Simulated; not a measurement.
## Ag_Mg in MgF2 (P4_2/mnm): charge-transition levels and formation energies

Charge states of Ag_Mg in MgF2 (P4_2/mnm), set against the band edges. Model: a cell of 72 host atoms with 1 Mg taken out and 1 Ag put in.

Program: an electronic-structure code. Level of theory: place-levels on PBEsol runs: charge-transition levels and formation energies with image-charge correction and potential alignment at the atomic sites; PAW set soft_1. Results are calculated unless marked as measured.

### Step 1. The structure

The cell holds 72 atoms: 23 Mg, 48 F and 1 Ag. Cell: a = 9.279 Å, b = 9.279 Å, c = 9.191 Å, α = 90.0°, β = 90.0°, γ = 90.0°. It derives from MgF2 (space group P4_2/mnm). Nearest the centre at fractional (0.500, 0.500, 0.667): Ag68 at 0.00 Å, F15 at 1.99 Å, F71 at 1.99 Å, F28 at 2.00 Å, F54 at 2.00 Å, F34 at 2.00 Å, F48 at 2.00 Å, Mg62 at 3.06 Å.

Known beforehand: the electronic dielectric constant, (2.03, 2.03, 2.06), and the static one, (5.73, 5.73, 4.84), from a response run on this crystal (DFPT, PBEsol) at that run's own cell.

The cell's shortest repeat is 9.2 Å.

### Step 2. Charge states

A transition level is the Fermi level at which two charge states cost the same, so each charge needs its own total energy, at its own relaxed structure.

Random displacements of about 0.05 Å break the site symmetry at the start, so that the relaxation can reach a distorted minimum if there is one. Forces are taken at one point at (¼, ¼, ¼). The cell holds 1 electron more than the neutral one, with a uniform background that keeps it neutral on the whole.

The sampling was tested on the host first: at the k-points planned (1x1x1 shifted 0.25 0.25 0.25) its energy lies 0.000 eV an atom from the dense-mesh value, under the bound of 0.02 eV set for this test; that bounds the host's error, not the defect's.

One of the inputs; charge, spin and start change from state to state.

File qm1.relax/input.yaml:

```yaml
crystal:
  lattice:
    - [9.27873723, 0.0, 0.0]
    - [0.0, 9.27873723, 0.0]
    - [0.0, 0.0, 9.19092355]
  atoms:
    - { symbol: Mg, position: [0.25, 0.25, 0.16666667] }
    - { symbol: Mg, position: [0.0, 0.0, 0.0] }
[... 4 atom lines left out ...]
    - { symbol: Mg, position: [0.25, 0.25, 0.5] }
[... 5 atom lines left out ...]
    - { symbol: Mg, position: [0.25, 0.25, 0.83333333] }
[... 1 atom line left out ...]
    - { symbol: F, position: [0.34826869, 0.34826869, 0.66666667] }
[... 9 atom lines left out ...]
    - { symbol: Mg, position: [0.25, 0.75, 0.5] }
[... 2 atom lines left out ...]
    - { symbol: F, position: [0.40173131, 0.59826869, 0.5] }
[... 4 atom lines left out ...]
    - { symbol: F, position: [0.34826869, 0.84826869, 0.66666667] }
    - { symbol: F, position: [0.40173131, 0.59826869, 0.83333333] }
    - { symbol: F, position: [0.15173131, 0.65173131, 0.66666667] }
[... 7 atom lines left out ...]
    - { symbol: Mg, position: [0.75, 0.25, 0.5] }
[... 4 atom lines left out ...]
    - { symbol: F, position: [0.59826869, 0.40173131, 0.5] }
    - { symbol: Mg, position: [0.75, 0.25, 0.83333333] }
[... 1 atom line left out ...]
    - { symbol: F, position: [0.84826869, 0.34826869, 0.66666667] }
[... 1 atom line left out ...]
    - { symbol: F, position: [0.65173131, 0.15173131, 0.66666667] }
    - { symbol: F, position: [0.59826869, 0.40173131, 0.83333333] }
[... 1 atom line left out ...]
    - { symbol: Mg, position: [0.5, 0.5, 0.0] }
[... 4 atom lines left out ...]
    - { symbol: Mg, position: [0.75, 0.75, 0.5] }
    - { symbol: Mg, position: [0.5, 0.5, 0.33333333] }
[... 4 atom lines left out ...]
    - { symbol: Mg, position: [0.75, 0.75, 0.83333333] }
    - { symbol: Ag, position: [0.5, 0.5, 0.66666667] }
[... 2 atom lines left out ...]
    - { symbol: F, position: [0.65173131, 0.65173131, 0.66666667] }
    - { symbol: F, position: [0.59826869, 0.90173131, 0.83333333] }
  host:
    repeats: [2, 2, 3]
    atoms:
      - { symbol: Mg, position: [0.5, 0.5, 0.5] }
      - { symbol: Mg, position: [0.0, 0.0, 0.0] }
      - { symbol: F, position: [0.69653738, 0.69653738, 0.0] }
      - { symbol: F, position: [0.80346262, 0.19653738, 0.5] }
      - { symbol: F, position: [0.30346262, 0.30346262, 0.0] }
      - { symbol: F, position: [0.19653738, 0.80346262, 0.5] }
total_charge: -1
basis:
  ecutwfc: 420
  xc_grid: 2
hamiltonian:
  xc: pbesol
  pseudopotentials: { kind: paw, paw: { folder: soft_1 }, xc_functional: pbe }
kpoints:
  mp_grid: { grid: [1, 1, 1], shift: [0.25, 0.25, 0.25] }
scf:
  occupations: { method: fixed }
  max_iter: 80
output:
  forces: true
  charged_corrections:
    epsilon: [2.03, 2.03, 2.06]
    static_epsilon: [5.73, 5.73, 4.84]
    defect_position: [0.5, 0.5, 0.666667]
relax:
  f_tol: 0.02
  max_steps: 80
  random_displacement: { amplitude: 0.05, seed: 6843 }
checkpoint:
  write: "../qm1.relax.run"
  compress: false
  write_wavefunctions: true
  write_every: 100000
```

Command:

```sh
$ dft run input.yaml --threads 4 --pin off --max-ram 15073MiB --backend cpu --events-out ev --progress --plain --runs-dir out
```

The relaxed structure is kept and the sampling changed to a 2×2×2 shifted mesh.

The run of this state that the levels use, under PBEsol:

File qm1.point/input.yaml:

```yaml
crystal:
  checkpoint: "../qm1.relax.run"
  host: checkpoint
total_charge: -1
basis:
  ecutwfc: 420
  xc_grid: 2
hamiltonian:
  xc: pbesol
  pseudopotentials: { kind: paw, paw: { folder: soft_1 }, xc_functional: pbe }
kpoints:
  mp_grid: { grid: [2, 2, 2], shift: [0.5, 0.5, 0.5] }
scf:
  occupations: { method: fermi_dirac, width: 0.01 }
  max_iter: 80
output:
  forces: true
  eigenvalues: true
  charged_corrections:
    epsilon: [2.03, 2.03, 2.06]
    static_epsilon: [5.73, 5.73, 4.84]
    defect_position: [0.5, 0.5, 0.666667]
  eigenstates: { localisation: true }
  populations: true
  band_densities: [{ bands: [v1, v1] }, { bands: [c1, c1] }]
  write_density: true
  write_potential: true
  volumetric_format: npy
  elf: true
checkpoint:
  read: "../qm1.relax.run"
  write: "../qm1.point.run"
  compress: false
  write_wavefunctions: false
  write_every: 100000
```

Relaxations under PBEsol at one point at (¼, ¼, ¼); times on 4 threads of Arm Neoverse V1, shared host:

| charge | moment (μB) | occupations | outcome | steps | largest displacement against the far atoms (Å) | time |
| --- | --- | --- | --- | --- | --- | --- |
| −1 | 0 | fixed | converged | 6 | 0.36 | 89 s |
| 0 | 1 | fixed | converged | 7 | 0.25 | 5.3 min |
| +1 | 0 | fixed | not converged | 3 | - | 3.3 min |
| +1 | 0 | fermi-dirac | converged | 6 | 0.17 | 2 min |
| +1 | 2 | fixed | converged | 4 | 0.08 | 2.1 min |

Single points under PBEsol at a 2×2×2 shifted mesh; times on 4 threads of Arm Neoverse V1, shared host:

| charge | moment (μB) | occupations | outcome | time |
| --- | --- | --- | --- | --- |
| −1 | 0 | fermi-dirac | converged | 86 s |
| 0 | 1 | fermi-dirac | converged | 3 min |
| +1 | 0 | fermi-dirac | converged | 98 s |
| +1 | 2 | fermi-dirac | converged | 3.2 min |

Distances (Å) from Ag68 to the nearest atoms after relaxation with PBEsol:

| charge | moment (μB) | 1. | 2. | 3. | 4. | 5. | 6. |
| --- | --- | --- | --- | --- | --- | --- | --- |
| −1 | 0 | F 2.21 | F 2.21 | F 2.34 | F 2.34 | F 2.35 | F 2.35 |
| 0 | 1 | F 2.06 | F 2.06 | F 2.22 | F 2.22 | F 2.24 | F 2.24 |
| +1 | 0 | F 1.91 | F 1.91 | F 2.15 | F 2.15 | F 2.17 | F 2.17 |
| +1 | 2 | F 2.05 | F 2.05 | F 2.07 | F 2.07 | F 2.07 | F 2.07 |

### Step 3. place-levels, PBEsol

A charged cell interacts with its images and the background, and its potential has another zero than the host's. place-levels removes the first by a point-charge model, screened by the static dielectric constant since the ions have relaxed around the charge, and the second by comparing potentials at atoms far from the defect.

The host is a run of the defect-free crystal in the same cutoffs, grids and k-points, so that basis and sampling errors cancel in part in the differences. Its band edges come from a run of the primitive cell that searches the zone for them. The host is run in a cell of 18 atoms on a matching mesh. Chemical potentials are energies per atom of Mg (hcp) and Ag (fcc), run with the same functional and cutoff.

File levels.point.yaml:

```yaml
host:
  run: host.point.run
  levels_from: { run: edges.point.run }
states: [qm1.point.run, q0_M1.point.run, qp1.point.run, qp1_M2.point.run]
geometry_from:
  qm1.point.run: qm1.relax.run
  q0_M1.point.run: q0_M1.relax.run
  qp1.point.run: qp1.relax_smeared.run
  qp1_M2.point.run: qp1_M2.relax.run
  host.point.run: host.relax.run
chemical_potentials:
  Mg:
    energy: -1912.054729
    dataset: "<sha256 of the dataset>"
  Ag:
    energy: -7522.305507
    dataset: "<sha256 of the dataset>"
epsilon: [2.03, 2.03, 2.06]
static_epsilon: [5.73, 5.73, 4.84]
vertical:
  - { from: qm1.point.run, to: qm1.point_neutral.run }
  - { from: qp1.point.run, to: qp1.point_neutral.run }
  - { from: qp1_M2.point.run, to: qp1_M2.point_neutral.run }
```

Command:

```sh
$ dft place-levels levels.point.yaml -- --threads 4 --pin off --max-ram 15073MiB
```

Numbers of over 12 decimals in the logs are rounded to 6 here.

Log:

```text
[... repeated set-up lines and file paths are left out, and long positions are rounded to six places ...]
(+1/0) 0.970 eV above the valence edge, 5.917 eV under the conduction edge
(0/-1) 3.172 eV above the valence edge, 3.715 eV under the conduction edge
formation energy of charge +1: +7.110 eV with the Fermi level at the valence edge
formation energy of charge 0: +8.081 eV with the Fermi level at the valence edge
formation energy of charge -1: +11.253 eV with the Fermi level at the valence edge
vertical -1 to 0: no energy, since no alignment is typed
  the change from vertical[0].from (qm1.point.run) to vertical[0].to (qm1.point_neutral.run): by its potential at epsilon [2.03, 2.03, 2.06] it stands at 0.501 0.500 0.667, with an rms radius of about 1.9 Å (1.1 1.1 1.0 Å across the planes of the cell's [...]
vertical +1 to 0: no energy, since no alignment is typed
  the change from vertical[1].from (qp1.point.run) to vertical[1].to (qp1.point_neutral.run): by its potential at epsilon [2.03, 2.03, 2.06] it stands at 0.500 0.500 0.667, with an rms radius of about 2.1 Å (1.3 1.3 1.2 Å across the planes of the cell's [...]
vertical +1 to 0: no energy, since no alignment is typed
  the change from vertical[2].from (qp1_M2.point.run) to vertical[2].to (qp1_M2.point_neutral.run): by its potential at epsilon [2.03, 2.03, 2.06] it stands at 0.500 0.500 0.666, with an rms radius of about 2.1 Å (1.1 1.1 1.4 Å across the planes of the cell's [...]
  edges by pbesol of host.levels_from (edges.point.run), its mesh sampled to repeats of 27.57 Å (the valence edge +0.099 eV and the conduction edge -0.585 eV from those of the host's own run), gap 6.887 eV; the host is sampled to repeats of 26.12 Å
  the defect's cells are sampled to repeats of 26.12 Å, like sampling
  charge +1: -90036.1176 eV with its correction of +0.605 eV, at epsilon [5.73, 5.73, 4.84], aligned at sites: +0.1981 eV, mean over 37 atomic sites at or beyond 4.60 Å from the defect at [0.5000, 0.5000, 0.6667], with +0.000000 for the charge's moments and [...]
  charge 0: +0.000 eV for its dipole among its images, +0.000 omitted
  charge -1: -90027.5650 eV with its correction of +0.209 eV, at epsilon [5.73, 5.73, 4.84], aligned at sites: +0.1982 eV, mean over 37 atomic sites at or beyond 4.60 Å from the defect at [0.5000, 0.5000, 0.6667], with -0.043785 for the charge's moments and [...]
  charge +1: states[2] (qp1.point.run) stands 0.354 eV higher, with a moment of 0.00 μB against 2.00
  states[2] (qp1.point.run): levels filled in part (TS 0.001 eV): its energy is of no whole electron's
  of states[3] (qp1_M2.point.run): its alignment with the host at atomic sites is doubtful: the mean over the far sites moves by +0.0668 eV from their farther parts to their nearer, more than 0.05 eV. [...]
  of states[1] (q0_M1.point.run): its alignment with the host at atomic sites is doubtful: the mean over the far sites moves by +0.0676 eV from their farther parts to their nearer, more than 0.05 eV. [...]
  of states[0] (qm1.point.run): its alignment with the host at atomic sites is doubtful: the mean over the far sites moves by +0.0571 eV from their farther parts to their nearer, more than 0.05 eV. [...]
  of states[2] (qp1.point.run): its alignment with the host at atomic sites is doubtful: the mean over the far sites moves by +0.1144 eV from their farther parts to their nearer, more than 0.05 eV. [...]
  vertical[0].to (qm1.point_neutral.run): levels filled in part (TS 0.005 eV): its energy is of no whole electron's
  vertical[1].from (qp1.point.run): levels filled in part (TS 0.001 eV): its energy is of no whole electron's
  of vertical[1].from (qp1.point.run): its displacements don't fall off away from the defect: farther atoms stand 0.013 Å off the host's places. [...]
  of vertical[1].to (qp1.point_neutral.run): its displacements don't fall off away from the defect: farther atoms stand 0.013 Å off the host's places. [...]
  of vertical[2].from (qp1_M2.point.run): its displacements don't fall off away from the defect: farther atoms stand 0.019 Å off the host's places. [...]
  vertical[2].to (qp1_M2.point_neutral.run): levels filled in part (TS 0.013 eV): its energy is of no whole electron's
  of vertical[2].to (qp1_M2.point_neutral.run): its displacements don't fall off away from the defect: farther atoms stand 0.019 Å off the host's places. [...]
```

Run time: 0.51 s. Hardware: 4 threads of Arm Neoverse V1, shared host.

Levels between the charges placed, in eV above the valence top:

|  | gap (eV) | (+1/0) | (0/−1) |
| --- | --- | --- | --- |
| PBEsol | 6.89 | 0.97 | 3.17 |

Corrections by state:

| charge | moment (μB) | image terms and alignment (eV) | band filling (eV) | ε used | over the lowest of its charge, as the program ranks them, band filling apart (eV) |
| --- | --- | --- | --- | --- | --- |
| +1 | 2.0 | 0.605 | - | principal values (4.84, 5.73, 5.73) | 0.000 |
| 0 | 1.0 | 0.000 | - | - | 0.000 |
| −1 | 0.0 | 0.209 | - | principal values (4.84, 5.73, 5.73) | 0.000 |
| +1 | 0.0 | 0.610 | - | principal values (4.84, 5.73, 5.73) | 0.354 |

The charged structures listed were also run neutral, and place-levels reads from each pair, by the potential or the spins, how wide the charge is by which they differ; that can be the carrier of either run.

| charge | rms radius (Å) | spread where it is widest against the cell (Å) | wide from (Å) | reading |
| --- | --- | --- | --- | --- |
| +1 | 2.1 | 1.36 | 1.59 | narrow |
| −1 | 1.9 | 1.13 | 1.61 | narrow |

The neutral runs of these pairs need not share the spin of the lowest neutral state, and very wide values only mean spread over the cell.

From the program's caveats on the states, each cut to its opening words:

- charge +1 (2 μB): its alignment with the host at atomic sites is doubtful: the mean over the far sites moves by +0.0668 eV from their farther parts to their nearer, more than [...]
- charge +1 (2 μB): its displacements don't fall off away from the defect: farther atoms stand 0.019 Å off the host's places
- charge +1 (2 μB), 0 (1 μB): flagged: stability check not made
- charge 0 (1 μB): its alignment with the host at atomic sites is doubtful: the mean over the far sites moves by +0.0676 eV from their farther parts to their nearer, more than [...]
- charge −1: its alignment with the host at atomic sites is doubtful: the mean over the far sites moves by +0.0571 eV from their farther parts to their nearer, more than [...]
- charge +1: its alignment with the host at atomic sites is doubtful: the mean over the far sites moves by +0.1144 eV from their farther parts to their nearer, more than [...]
- charge +1: its displacements don't fall off away from the defect: farther atoms stand 0.013 Å off the host's places

The host's formation energy from the elements is -3.531 eV per atom; it sets how far the chemical potentials can move.

Limit set by the element alone; other compounds of these elements are not counted. Chemical potentials from the elements' reference states: F 0.00 eV, Mg -10.59 eV, Ag 0.00 eV. Formation energies (F-rich), with the Fermi level at the valence top and at the conduction bottom (gap 6.89 eV):

| charge | at valence top (eV) | at conduction bottom (eV) | correction included (eV) |
| --- | --- | --- | --- |
| +1 | -3.48 | 3.40 | 0.61 |
| 0 | -2.51 | -2.51 | 0.00 |
| −1 | 0.66 | -6.23 | 0.21 |

Fermi level (eV), lowest formation energy (eV) and a bar from the least value:
```
     0.00      -3.48 ######################
     0.63      -2.86 ###########################
     1.25      -2.51 ##############################
     1.88      -2.51 ##############################
     2.50      -2.51 ##############################
     3.13      -2.51 ##############################
     3.76      -3.10 #########################
     4.38      -3.72 ####################
     5.01      -4.35 ###############
     5.64      -4.98 ##########
     6.26      -5.60 #####
     6.89      -6.23
```

Limit set by the element alone; other compounds of these elements are not counted. Chemical potentials from the elements' reference states: Mg 0.00 eV, F -5.30 eV, Ag 0.00 eV. Formation energy by charge state (Mg-rich; gap 6.89 eV):

| charge | at valence top (eV) | at conduction bottom (eV) | correction included (eV) |
| --- | --- | --- | --- |
| +1 | 7.11 | 14.00 | 0.61 |
| 0 | 8.08 | 8.08 | 0.00 |
| −1 | 11.25 | 4.37 | 0.21 |

```tsv
Fermi level (eV)	lowest formation energy (eV)
0.00	7.11
0.63	7.74
1.25	8.08
1.88	8.08
2.50	8.08
3.13	8.08
3.76	7.49
4.38	6.87
5.01	6.24
5.64	5.62
6.26	4.99
6.89	4.37
```

### Step 4. What came out

```yaml
gap_of_the_host: 6.89 eV (PBEsol)
level_plus_1_over_0: 0.97 eV above the valence top
level_0_minus_1: 3.17 eV above the valence top
lowest_of_the_charges_placed_just_above_the_valence_top_0p02_ev: +1
lowest_of_the_charges_placed_just_below_the_conduction_bottom_0p02_ev: −1
lowest_formation_energy_at_mid_gap_of_the_charges_run_f_rich: -2.78 eV
lowest_formation_energy_at_mid_gap_of_the_charges_run_mg_rich: 7.81 eV
```

Of the charges placed (−1, 0 and +1), the lowest changes at 0.97 eV (+1/0) and 3.17 eV (0/−1) above the valence top, in a gap of 6.89 eV. Charges above +1 and below −1 were not placed, so these runs say nothing of levels that involve them. States placed: +1 at 2 μB and 0 μB; 0 at 1 μB; −1 at 0 μB. Other spin states or structures, where not listed, weren't placed. Ag is taken at its element; compounds, which aren't counted here, bound the chemical potentials and would shift these formation energies. The lowest formation energy (F-rich) is negative across the gap, so the defect would form by itself: these chemical potentials lie beyond what competing compounds allow, or the host is unstable against it. The program doubts the alignment of potentials for at least one state, a sign that the cell is small. What this leaves open: PBEsol makes the gap too small and tends to spread out bound carriers; where a gas molecule sets a chemical potential or the host's formation energy, its binding is uncorrected; spin–orbit coupling, which can matter with heavy atoms, is left out.

[Logs are printed without paths, hosts, clocks, repeated set-up lines and the standing remarks that a program may print on its own settings, such as how far it seeks lower states.]

[Hosts, paths, dates, database ids (printed as entryN), source tags and the programs' standing remarks are cut or masked in the printed files.]

[Where a table of states has a column of steps, it counts the stored structures, which are thinned; the runs took as many ionic steps or more.]

[A defect's name tells the site on which it was built; relaxed atoms can leave that site.]

[For some hosts the program warned that the k-mesh of the response run may be too coarse for force constants and the static dielectric constant; such warnings are not shown here.]
